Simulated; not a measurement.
**The hydrogen on a lattice site H_O in MgO (Fm-3m) at charge +2**

One charge state (+2) of a hydrogen on a lattice site in MgO (Fm-3m), run in a cell of 54 host atoms with 1 O taken out and 1 H put in.

Method: plane-wave PAW DFT, r2SCAN; relaxation and single points of a defect supercell at fixed charge in a uniform background.

## (1) The starting structure

The cell holds 54 atoms: 27 Mg, 26 O and 1 H. Cell: a = 8.925 Å, b = 8.925 Å, c = 8.925 Å, α = 60.0°, β = 60.0°, γ = 60.0°. It derives from MgO (space group Fm-3m). Nearest the centre at fractional (0.500, 0.500, 0.500): H28 at 0.00 Å, Mg51 at 2.10 Å, Mg47 at 2.10 Å, Mg35 at 2.10 Å, Mg45 at 2.10 Å, Mg29 at 2.10 Å, Mg33 at 2.10 Å, O30 at 2.98 Å. The cell carries charge +2.

Structure file:

```xyz
54
Lattice="0.0000 6.3112 6.3112 6.3112 0.0000 6.3112 6.3112 6.3112 0.0000" Properties=species:S:1:pos:R:3 pbc="T T T"
Mg    0.0000    0.0000    0.0000
O     2.1037    2.1037    2.1037
Mg    2.1037    2.1037    0.0000
O     4.2075    4.2075    2.1037
Mg    4.2075    4.2075    0.0000
O     6.3112    6.3112    2.1037
Mg    2.1037    0.0000    2.1037
O     4.2075    2.1037    4.2075
Mg    4.2075    2.1037    2.1037
O     6.3112    4.2075    4.2075
Mg    6.3112    4.2075    2.1037
O     8.4150    6.3112    4.2075
Mg    4.2075    0.0000    4.2075
O     6.3112    2.1037    6.3112
Mg    6.3112    2.1037    4.2075
O     8.4150    4.2075    6.3112
Mg    8.4150    4.2075    4.2075
O    10.5187    6.3112    6.3112
Mg    0.0000    2.1037    2.1037
O     2.1037    4.2075    4.2075
Mg    2.1037    4.2075    2.1037
O     4.2075    6.3112    4.2075
Mg    4.2075    6.3112    2.1037
O     6.3112    8.4150    4.2075
Mg    2.1037    2.1037    4.2075
O     4.2075    4.2075    6.3112
Mg    4.2075    4.2075    4.2075
H     6.3112    6.3112    6.3112
Mg    6.3112    6.3112    4.2075
O     8.4150    8.4150    6.3112
Mg    4.2075    2.1037    6.3112
O     6.3112    4.2075    8.4150
Mg    6.3112    4.2075    6.3112
O     8.4150    6.3112    8.4150
Mg    8.4150    6.3112    6.3112
O    10.5187    8.4150    8.4150
Mg    0.0000    4.2075    4.2075
O     2.1037    6.3112    6.3112
Mg    2.1037    6.3112    4.2075
O     4.2075    8.4150    6.3112
Mg    4.2075    8.4150    4.2075
O     6.3112   10.5187    6.3112
Mg    2.1037    4.2075    6.3112
O     4.2075    6.3112    8.4150
Mg    4.2075    6.3112    6.3112
O     6.3112    8.4150    8.4150
Mg    6.3112    8.4150    6.3112
O     8.4150   10.5187    8.4150
Mg    4.2075    4.2075    8.4150
O     6.3112    6.3112   10.5187
Mg    6.3112    6.3112    8.4150
O     8.4150    8.4150   10.5187
Mg    8.4150    8.4150    8.4150
O    10.5187   10.5187   10.5187
```

Known beforehand: the electronic dielectric constant, 3.24, and the static one, 10.37, from a response run on this crystal (DFPT, PBEsol) at that run's own cell.

The cell's shortest repeat is 8.9 Å.

The run is spin-polarised, with the moment locked to 1 μB.

## (2) Geometry, r2SCAN

Random displacements of about 0.05 Å break the site symmetry at the start, so that the relaxation can reach a distorted minimum if there is one. Forces are taken at one point at (¼, ¼, ¼). The cell holds 2 electrons fewer than the neutral one, with a uniform background that keeps it neutral on the whole. The electron count is odd, so at least one spin is unpaired; this run locks the moment at 1 μB.

qp2_M1.relax/input.yaml reads:

```yaml
crystal:
  lattice:
    - [0.0, 2.10374764, 2.10374764]
    - [2.10374764, 0.0, 2.10374764]
    - [2.10374764, 2.10374764, 0.0]
  atoms:
    - { symbol: Mg, position: [0.0, 0.0, 0.0] }
    - { symbol: O, position: [0.5, 0.5, 0.5] }
  supercell: [3, 3, 3]
  defects: [{ substitution: { at: 27, symbol: H } }]
total_charge: 2
basis:
  ecutwfc: 500
  xc_grid: 2
hamiltonian:
  xc: r2scan
  pseudopotentials: { kind: paw, paw: { folder: soft_1 } }
kpoints:
  mp_grid: { grid: [1, 1, 1], shift: [0.25, 0.25, 0.25] }
magnetization:
  spin_polarized: true
  initial_magnetization: 1
  spin_locking: { lock_magnetization: hard }
scf:
  occupations: { method: fixed }
  max_iter: 60
output:
  forces: true
  charged_corrections: { epsilon: 3.24, static_epsilon: 10.37 }
relax:
  f_tol: 0.02
  max_steps: 80
  random_displacement: { amplitude: 0.05, seed: 9511 }
checkpoint:
  write: "../qp2_M1.relax.run"
  compress: false
  write_wavefunctions: true
  write_every: 100000
```

Started as:

```bash
$ dft run input.yaml --threads 4 --pin off --max-ram 7536MiB --backend cpu --events-out ev --progress --plain --runs-dir out
```

Numbers of over 12 decimals in the logs are rounded to 6 here.

The program printed:

```text
[... repeated set-up lines and file paths are left out, and long positions are rounded to six places ...]
Warning: This run holds its total moment fixed (magnetization.spin_locking.lock_magnetization: hard) and mixes its density by anderson or broyden (scf.mixing.algorithm, typed or taken by auto). [...]
Engine: dft, aarch64-unknown-linux-gnu
Pseudopotentials: kind: paw
Pseudopotential: Mg, paw, valence charge 10, recommended cutoff 500 eV (meta_gga), soft_1/Mg.paw
Pseudopotential: O, paw, valence charge 6, recommended cutoff 500 eV (meta_gga), soft_1/O.paw
Pseudopotential: H, paw, valence charge 1, recommended cutoff 500 eV (meta_gga), soft_1/H.paw
Functional definition: r2SCAN
  parameter k0 = 0.174
  parameter k1 = 0.065
  parameter a1 = 4.9479
  exchange = r2scan_x(k0 = k0, k1 = k1, a1 = a1)
  correlation = r2scan_c
Crystal: 54 atoms, lattice volume = 502.776 Å³
Basis set: ecut = 500 eV, 12675 PW (Γ), exchange–correlation on 144×144×144 points (8 copies of the dense FFT grid, shifted against one another)
Bands: 267, of which v1, the nominal top of the filled ones, is band 213 counted from 1 (212 counted from 0)
Symmetry: 1 space group operations
k-points: 1
Non-local potential: Mg, projectors of the file, l = 0: 3, l = 1: 2, l = 2: 1
Non-local potential: O, projectors of the file, l = 0: 2, l = 1: 2, l = 2: 1
Non-local potential: H, projectors of the file, l = 0: 2, l = 1: 1
PAW form: soft (Blöchl's): semilocal exchange-correlation on the pseudo side does not see the compensation charge
PAW frozen core: Mg, regenerated for the run's functional (the file was generated under x = pbe(κ = 0.804, μ = 0.219515), c = pbe(β = 0.066725))
PAW frozen core: O, regenerated for the run's functional (the file was generated under x = pbe(κ = 0.804, μ = 0.219515), c = pbe(β = 0.066725))
PAW one-centre angular grid: Mg, 302 points (default); XC on 224 Gauss nodes
PAW one-centre angular grid: O, 302 points (default); XC on 160 Gauss nodes
PAW one-centre angular grid: H, 302 points (default); XC on 160 Gauss nodes
Initial density: superposition of atomic densities (chi_scale 0.1, normalization cell, long waves kept (reshape's long-wave potential 0.32 eV rms))
Starting moments: Σ|m| = 1 μB on 54 of 54 sites
Initial wavefunctions: pseudopotential atomic-orbital guess
Functional: x = r2scan, c = r2scan; τ floored in thin density (d = 2e-4 eV/Å³)
SCF iter   1: F=—  HF=-66905.567797 eV  |F-HF|=—  |Δ(HF+E_count)|=         —  Δρ=4.71e-2 (↑4.33e-2 ↓4.71e-2)  dr2=2.18e1  dr2_τ=4.04e-1  dr2_m=8.60e-2  M=1.000 μB ∫|m|=1.044 μB  β_m=1.20  ethr=3.10e-3  ⟨swp⟩=5.0  Hψ=1530  notcnv=0  defer=102
preconditioner: auto → Resta (q_TF=auto, 2.653 Å⁻¹)  ε∞=3.0  [insulator: Δε(μ)=0.037 eV  Ē_g=16.749 eV  n_scr=168 (ndim 8)  ℏωp=23.9 eV  f_vac=0.000  ε∞_Penn≈3.0]
spin=Collinear: Resta preconditioning applied to the charge; magnetization (m = ρ↑ − ρ↓) channel mixes plain (no charge-response kernel on spin).
SCF iter   2: F=—  HF=-66909.865311 eV  |F-HF|=—  |Δ(HF+E_count)|=    4.30e0  Δρ=3.15e-2 (↑3.15e-2 ↓3.09e-2)  dr2=1.13e1  dr2_τ=8.80e-2  dr2_m=1.58e-3  M=1.000 μB ∫|m|=1.167 μB  β_m=1.20  ethr=3.10e-3  ⟨swp⟩=2.5  Hψ=959  notcnv=0  defer=101  κ⁻¹=1.0e0(r=1)
SCF iter   3: F=—  HF=-66914.010481 eV  |F-HF|=—  |Δ(HF+E_count)|=    4.15e0  Δρ=9.20e-3 (↑8.32e-3 ↓9.20e-3)  dr2=1.07e0  dr2_τ=1.91e-2  dr2_m=6.49e-3  M=1.000 μB ∫|m|=1.200 μB  β_m=1.20  ethr=2.65e-3  ⟨swp⟩=2.0  Hψ=847  notcnv=0  defer=100  κ⁻¹=7.0e-2(r=2)
SCF iter   4: F=—  HF=-66915.014789 eV  |F-HF|=—  |Δ(HF+E_count)|=    1.00e0  Δρ=4.75e-3 (↑4.49e-3 ↓4.75e-3)  dr2=1.87e-1  dr2_τ=3.89e-3  dr2_m=1.75e-3  M=1.000 μB ∫|m|=1.189 μB  β_m=1.20  ethr=2.51e-4  ⟨swp⟩=3.0  Hψ=944  notcnv=0  defer=104  κ⁻¹=1.2e-2(r=3)
SCF iter   5: F=—  HF=-66915.122331 eV  |F-HF|=—  |Δ(HF+E_count)|=   1.08e-1  Δρ=2.47e-3 (↑2.47e-3 ↓2.28e-3)  dr2=4.99e-2  dr2_τ=8.79e-4  dr2_m=8.56e-4  M=1.000 μB ∫|m|=1.183 μB  β_m=1.20  ethr=4.41e-5  ⟨swp⟩=2.0  Hψ=863  notcnv=0  defer=105  κ⁻¹=2.9e-3(r=4)
SCF iter   6: F=—  HF=-66915.150325 eV  |F-HF|=—  |Δ(HF+E_count)|=   2.80e-2  Δρ=1.01e-3 (↑8.33e-4 ↓1.01e-3)  dr2=7.31e-3  dr2_τ=2.06e-4  dr2_m=5.62e-4  M=1.000 μB ∫|m|=1.184 μB  β_m=1.20  ethr=1.17e-5  ⟨swp⟩=2.0  Hψ=863  notcnv=0  defer=105  κ⁻¹=1.6e-3(r=5)
SCF iter   7: F=—  HF=-66915.158466 eV  |F-HF|=—  |Δ(HF+E_count)|=   8.14e-3  Δρ=4.68e-4 (↑3.87e-4 ↓4.68e-4)  dr2=1.94e-3  dr2_τ=5.44e-5  dr2_m=8.94e-5  M=1.000 μB ∫|m|=1.184 μB  β_m=1.20  ethr=1.72e-6  ⟨swp⟩=2.0  Hψ=863  notcnv=0  defer=105  κ⁻¹=1.9e-4(r=6)
SCF iter   8: F=—  HF=-66915.160418 eV  |F-HF|=—  |Δ(HF+E_count)|=   1.95e-3  Δρ=2.81e-4 (↑2.68e-4 ↓2.81e-4)  dr2=5.11e-4  dr2_τ=2.51e-5  dr2_m=4.12e-5  M=1.000 μB ∫|m|=1.184 μB  β_m=1.20  ethr=4.56e-7  ⟨swp⟩=2.0  Hψ=610  notcnv=0  defer=105  κ⁻¹=1.1e-4(r=7)
SCF iter   9: F=—  HF=-66915.161455 eV  |F-HF|=—  |Δ(HF+E_count)|=   1.04e-3  Δρ=1.90e-4 (↑1.71e-4 ↓1.90e-4)  dr2=2.69e-4  dr2_τ=9.99e-6  dr2_m=8.99e-6  M=1.000 μB ∫|m|=1.184 μB  β_m=1.20  ethr=1.20e-7  ⟨swp⟩=2.0  Hψ=780  notcnv=0  defer=105  κ⁻¹=8.9e-6(r=8)
SCF iter  10: F=—  HF=-66915.162043 eV  |F-HF|=—  |Δ(HF+E_count)|=   5.88e-4  Δρ=1.07e-4 (↑7.77e-5 ↓1.07e-4)  dr2=8.02e-5  dr2_τ=2.87e-6  dr2_m=6.68e-6  M=1.000 μB ∫|m|=1.183 μB  β_m=1.20  ethr=6.33e-8  ⟨swp⟩=2.0  Hψ=859  notcnv=0  defer=105  κ⁻¹=3.2e-6(r=8)
SCF iter  11: F=—  HF=-66915.162142 eV  |F-HF|=—  |Δ(HF+E_count)|=   9.95e-5  Δρ=3.99e-5 (↑3.72e-5 ↓3.99e-5)  dr2=1.12e-5  dr2_τ=4.43e-7  dr2_m=4.53e-7  M=1.000 μB ∫|m|=1.183 μB  β_m=1.20  ethr=1.89e-8  ⟨swp⟩=2.0  Hψ=857  notcnv=0  defer=105  κ⁻¹=3.5e-5(r=8)
SCF iter  12: F=—  HF=-66915.162161 eV  |F-HF|=—  |Δ(HF+E_count)|=   1.81e-5  Δρ=2.11e-5 (↑1.86e-5 ↓2.11e-5)  dr2=3.59e-6  dr2_τ=1.01e-7  dr2_m=1.47e-7  M=1.000 μB ∫|m|=1.183 μB  β_m=1.20  ethr=2.35e-9  ⟨swp⟩=3.0  Hψ=1392  notcnv=0  κ⁻¹=3.0e-5(r=8)
SCF iter  13: F=-66915.162165 eV  HF=-66915.162163 eV  |F-HF|=1.48e-6  |Δ(HF+E_count)|=   2.83e-6  Δρ=1.07e-5 (↑9.20e-6 ↓1.07e-5)  dr2=8.62e-7  dr2_τ=2.46e-8  dr2_m=3.01e-8  M=1.000 μB ∫|m|=1.183 μB  ethr=8.44e-10  ⟨swp⟩=3.0  Hψ=1019  notcnv=0
SCF 1 converged in 13 iterations: F = -66915.162165 eV  dr2 = 8.62e-7
  greatest PAW one-centre occupation: 1.000 electrons in one spin orbital (limit 2), on the Mg atom at site 18 (counted from 0), in its partial waves of l = 0
relax step   1: F+E_penalty+E_count = -66915.16216486 eV  Δ(F+E_penalty+E_count) = +0.000e0 eV  max|allowed force component| = 2.102e0 eV/Å  Δτ_max = 0.0000 Å  (13 SCF iters, dr2 threshold 1.00e-5 eV, accepted)
[... the SCF cycles and remarks between the steps are left out from here to the last step ...]
[...]
SCF iter   6: F=—  HF=-66916.556542 eV  |F-HF|=—  |Δ(HF+E_count)|=   1.47e-6  Δρ=1.11e-5 (↑6.36e-6 ↓1.11e-5)  dr2=8.14e-7  dr2_τ=2.03e-8  dr2_m=9.27e-8  M=1.000 μB ∫|m|=1.184 μB  β_m=1.20  ethr=9.12e-10  ⟨swp⟩=2.0  Hψ=846  notcnv=0  defer=100  κ⁻¹=2.1e-3(r=5)
SCF iter   7: F=—  HF=-66916.556543 eV  |F-HF|=—  |Δ(HF+E_count)|=   2.06e-7  Δρ=6.07e-6 (↑5.09e-6 ↓6.07e-6)  dr2=2.38e-7  dr2_τ=2.43e-9  dr2_m=4.52e-9  M=1.000 μB ∫|m|=1.184 μB  β_m=1.20  ethr=1.91e-10  ⟨swp⟩=2.0  Hψ=549  notcnv=0  defer=100  κ⁻¹=1.9e-4(r=6)
SCF iter   8: F=—  HF=-66916.556543 eV  |F-HF|=—  |Δ(HF+E_count)|=   1.15e-7  Δρ=4.59e-6 (↑3.18e-6 ↓4.59e-6)  dr2=1.09e-7  dr2_τ=1.26e-9  dr2_m=4.29e-9  M=1.000 μB ∫|m|=1.184 μB  β_m=1.20  ethr=2.35e-11  ⟨swp⟩=3.0  Hψ=1321  notcnv=0  κ⁻¹=6.2e-5(r=7)
SCF iter   9: F=—  HF=-66916.556543 eV  |F-HF|=—  |Δ(HF+E_count)|=   4.35e-8  Δρ=3.20e-6 (↑2.12e-6 ↓3.20e-6)  dr2=5.08e-8  dr2_τ=3.86e-10  dr2_m=2.04e-9  M=1.000 μB ∫|m|=1.184 μB  β_m=1.20  ethr=2.35e-11  ⟨swp⟩=3.0  Hψ=1176  notcnv=0  κ⁻¹=3.2e-5(r=8)
SCF iter  10: F=—  HF=-66916.556543 eV  |F-HF|=—  |Δ(HF+E_count)|=   1.54e-8  Δρ=2.64e-6 (↑1.64e-6 ↓2.64e-6)  dr2=3.35e-8  dr2_τ=1.82e-10  dr2_m=1.36e-9  M=1.000 μB ∫|m|=1.184 μB  β_m=1.20  ethr=1.20e-11  ⟨swp⟩=3.0  Hψ=1175  notcnv=0  κ⁻¹=2.1e-5(r=8)
SCF iter  11: F=—  HF=-66916.556543 eV  |F-HF|=—  |Δ(HF+E_count)|=   8.86e-9  Δρ=2.16e-6 (↑1.39e-6 ↓2.16e-6)  dr2=2.27e-8  dr2_τ=1.27e-10  dr2_m=8.05e-10  M=1.000 μB ∫|m|=1.184 μB  β_m=1.20  ethr=7.88e-12  ⟨swp⟩=3.0  Hψ=1077  notcnv=0  κ⁻¹=6.4e-5(r=8)
SCF iter  12: F=-66916.556543 eV  HF=-66916.556543 eV  |F-HF|=1.25e-9  |Δ(HF+E_count)|=   1.22e-8  Δρ=1.14e-6 (↑8.39e-7 ↓1.14e-6)  dr2=7.48e-9  dr2_τ=6.79e-11  dr2_m=2.40e-10  M=1.000 μB ∫|m|=1.184 μB  ethr=5.35e-12  ⟨swp⟩=3.0  Hψ=1148  notcnv=0
SCF 6 converged in 12 iterations: F = -66916.556543 eV  dr2 = 7.48e-9
relax step   6: F+E_penalty+E_count = -66916.55654287 eV  Δ(F+E_penalty+E_count) = -3.693e-4 eV  max|allowed force component| = 5.562e-3 eV/Å  Δτ_max = 0.0024 Å  (12 SCF iters, accepted)
NSCF: frozen V_eff on 1 k-points
the band table was solved once a step of the walk had ended and its energy, with any forces and stress, was formed, with the checks that follow a solve (2247 applications of the Hamiltonian). They found nothing against the state; [...]
iter 1 solved again at ethr=1.76e-12 eV; its pass at ethr=3.10e-3 eV (dr2=7.47e-9 eV) is discarded
SCF iter   1: F=—  HF=-66916.556543 eV  |F-HF|=—  |Δ(HF+E_count)|=         —  Δρ=1.14e-6 (↑8.38e-7 ↓1.14e-6)  dr2=7.47e-9  dr2_τ=6.80e-11  dr2_m=2.42e-10  M=1.000 μB ∫|m|=1.184 μB  β_m=1.20  ethr=1.76e-12  ⟨swp⟩=2.0  Hψ=1609  notcnv=0
SCF iter   2: F=-66916.556543 eV  HF=-66916.556543 eV  |F-HF|=1.15e-9  |Δ(HF+E_count)|=  9.60e-10  Δρ=1.00e-6 (↑6.84e-7 ↓1.00e-6)  dr2=5.30e-9  dr2_τ=3.57e-11  dr2_m=1.39e-10  M=1.000 μB ∫|m|=1.184 μB  ethr=1.76e-12  ⟨swp⟩=2.0  Hψ=832  notcnv=0
SCF 7 converged in 2 iterations: F = -66916.556543 eV  dr2 = 5.30e-9
NSCF: frozen V_eff on 1 k-points
the band table was solved once a step of the walk had ended and its energy, with any forces and stress, was formed, with the checks that follow a solve (1552 applications of the Hamiltonian). They found nothing against the state; [...]
SCF converged after 2 iterations
Stability not checked: this state was not tested for a lower state beside it, because the mixer in use, unlike msr1, does not test its closes by its own steps (another_mixer; see scf.mixing.algorithm and scf.lower_state_search)
Magnetization: 1.0000 μB (213.0000 up, 212.0000 down)
Absolute magnetization: 1.1841 μB (∫|ρ↑−ρ↓|, with the PAW one-centre terms)
Spin contamination: 0.0011 ħ² per cell (⟨S²⟩ above its minimum at these occupations)
Per-site moments (μB) at R_I (Å): [(-0.000569159, 0.862395), (0.033899, 0.864537), (-0.000389285, 0.866720), [... 51 left out ...]
Free energy (F): -66916.556543 eV
Harris-Foulkes:  -66916.556543 eV  (|F-HF|=1.15e-9)
Internal energy: -66916.556543 eV  (E = F + TS)
E sigma→0 (E₀):  -66916.556543 eV
Fermi energy:    7.475023 (↑ 7.437465, ↓ 7.475023) eV
--- Per-component energies (eV) ---
  E_band       = -8493.391425
  E_kinetic    = 6415.113382
  E_local      = -46055.994362  (includes V_loc(G=0)·N_el)
  E_nonlocal   = 6606.042205
  E_hartree    = 15381.813648
  E_xc         = -2581.505848
  E_vxc        = -3718.774032  (∫ρ·V_xc dr)
  E_paw        = -12503.720539  (= ΣΔE_a)
  E_vpaw       = -2741.131011  (= ΣTr[D̂ρ^β])
  E_aug_tail   = 0.007292  (compensation charges beyond the density's cutoff)
  E_vtau       = 237.717806  (kinetic-family band-sum trace: ∫τ·v_τ [+ j·A + Jᵃ·Aᵃ] dr)
  E_ewald      = -34176.774233
  E_core_change = -1.538087  (= ΣΔE_core)
  E_smearing   = -0.000000  (= −TS)
  E_closure    = 0.000000  (closes the sum)
  E_deformation_potential = 36.406802  (in the stress; not in F)
  Σ components = -66916.556543   (vs F -66916.556543, Δ=0.00e0)
--- Forces (eV/Å), atoms counted from 1 ---
  atom   1  Mg    -0.00013249     0.00064012    -0.00043762
  atom   2  O      0.00028798     0.00232639    -0.00005967
  [... 9 atoms left out ...]
  atom  12  O     -0.00080514     0.00173485     0.00163387
  [... 15 atoms left out ...]
  atom  28  H      0.00108893    -0.00535089     0.00166658
  atom  29  Mg     0.00007005     0.00002455     0.00292049
  atom  30  O      0.00032569     0.00015766     0.00217602
  [... 1 atom left out ...]
  atom  32  O      0.00165552     0.00304353    -0.00133494
  atom  33  Mg    -0.00054439    -0.00229266    -0.00121651
  [... 1 atom left out ...]
  atom  35  Mg    -0.00026566     0.00091877    -0.00251811
  [... 9 atoms left out ...]
  atom  45  Mg    -0.00135964     0.00101898     0.00038512
  [... 1 atom left out ...]
  atom  47  Mg    -0.00012999    -0.00381534     0.00077215
  [... 3 atoms left out ...]
  atom  51  Mg    -0.00206443     0.00010439     0.00172917
  [... 3 atoms left out ...]
  max |Σ_I F_I| component: 1.37e-2 eV/Å
--- Charged-cell corrections in eV (Makov–Payne, q = +2.000 e, ε = 10.370) ---
  F (periodic)     = -66916.556543  (uncorrected; the corrections below are reported, never added to it)
  E_corr1          = +1.008752  (monopole, q²α_M/2εL)
  F Makov-Payne    = -66915.547791  (F + E_corr1; no measured alignment; for a localised charge, not one spread in a band: unchecked)
  no potential alignment in this run, which stands beside a crystal: run the host's input off dft write-host-input, and read the two finished runs by dft place-levels (neither reads a slab, a wire or a sheet, whose cell leaves a vacuum)
--- Band table (eV) ---
  k-point 0 ↑: bands = ["-67.4529", "-67.4512", "-67.4504", "-67.4501", [... 259 left out ...] "21.0731", "21.1794", "21.1920", "21.3005"]
  k-point 0 ↓: bands = ["-67.4532", "-67.4515", "-67.4507", "-67.4504", [... 259 left out ...] "21.1079", "21.2174", "21.2274", "21.3177"]
--- Relaxed structure (6 steps of the walk, 6 accepted, 0 SCFs on fresh bases) ---
  F+E_penalty+E_count = -66916.55654287 eV   max|allowed force component| = 5.562e-3 eV/Å
  atoms:
    - { symbol: Mg, position: [0.000684, -0.000172, -6.794524258102908e-5] }
    - { symbol: O, position: [0.167040, 0.166720, 0.166412] }
    [... 9 atoms left out ...]
    - { symbol: O, position: [0.170245, 0.499880, 0.830323] }
    [... 15 atoms left out ...]
    - { symbol: H, position: [0.500754, 0.499692, 0.500037] }
    - { symbol: Mg, position: [0.327392, 0.325488, 0.674036] }
    - { symbol: O, position: [0.500474, 0.500112, 0.830247] }
    [... 1 atom left out ...]
    - { symbol: O, position: [0.500742, 0.830423, 0.169354] }
    - { symbol: Mg, position: [0.327386, 0.673760, 0.326331] }
    [... 1 atom left out ...]
    - { symbol: Mg, position: [0.326527, 0.674192, 0.673457] }
    [... 9 atoms left out ...]
    - { symbol: Mg, position: [0.674785, 0.325558, 0.326404] }
    [... 1 atom left out ...]
    - { symbol: Mg, position: [0.673956, 0.325927, 0.673545] }
    [... 3 atoms left out ...]
    - { symbol: Mg, position: [0.673875, 0.674183, 0.325892] }
    [... 3 atoms left out ...]
```

It took 3.5 min on 4 threads of Arm Neoverse V1, shared host; peak memory 2.3 GiB.

Step by step:

| step | energy less that of the first step (eV) | largest force component (eV/Å) |
| --- | --- | --- |
| 1 | 0.0000 | 2.1021 |
| 2 | -1.0938 | 0.7283 |
| 3 | -1.3878 | 0.1168 |
| 4 | -1.3938 | 0.0299 |
| 5 | -1.3940 | 0.0269 |
| 6 | -1.3944 | 0.0056 |

The atoms that moved most (Å, from the sites as typed, ahead of the random displacement, the mean shift of all atoms taken out):

| atom | dx | dy | dz | length |
| --- | --- | --- | --- | --- |
| Mg35 | 0.092 | -0.004 | 0.001 | 0.092 |
| Mg45 | -0.091 | 0.004 | -0.001 | 0.091 |
| Mg29 | -0.002 | 0.005 | -0.090 | 0.090 |
| Mg51 | 0.002 | -0.005 | 0.090 | 0.090 |
| Mg47 | -0.002 | 0.086 | -0.004 | 0.086 |
| Mg33 | 0.002 | -0.085 | 0.004 | 0.086 |
| O46 | 0.001 | -0.021 | -0.019 | 0.028 |
| O10 | -0.001 | 0.020 | 0.018 | 0.027 |

The largest force component ends at 0.0056 eV/Å, within the tolerance of 0.02 eV/Å. The energy fell by 1.39 eV, counted from the randomly displaced start.

Neighbours of H28 at the end:

| atom | distance (Å) |
| --- | --- |
| Mg47 | 2.188 |
| Mg33 | 2.190 |
| Mg29 | 2.194 |
| Mg51 | 2.194 |
| Mg45 | 2.195 |
| Mg35 | 2.196 |
| O46 | 2.947 |
| O30 | 2.948 |
| O10 | 2.949 |
| O12 | 2.949 |
| O40 | 2.949 |
| O24 | 2.949 |
| O44 | 2.949 |
| O26 | 2.950 |
| O22 | 2.950 |
| O16 | 2.951 |

(Part 1 of 2 ends here.)

[Logs are printed without paths, hosts, clocks, repeated set-up lines and the standing remarks that a program may print on its own settings, such as how far it seeks lower states.]

[Hosts, paths, dates, database ids (printed as entryN), source tags and the programs' standing remarks are cut or masked in the printed files.]

[A defect's name tells the site on which it was built; relaxed atoms can leave that site.]

[For some hosts the program warned that the k-mesh of the response run may be too coarse for force constants and the static dielectric constant; such warnings are not shown here.]
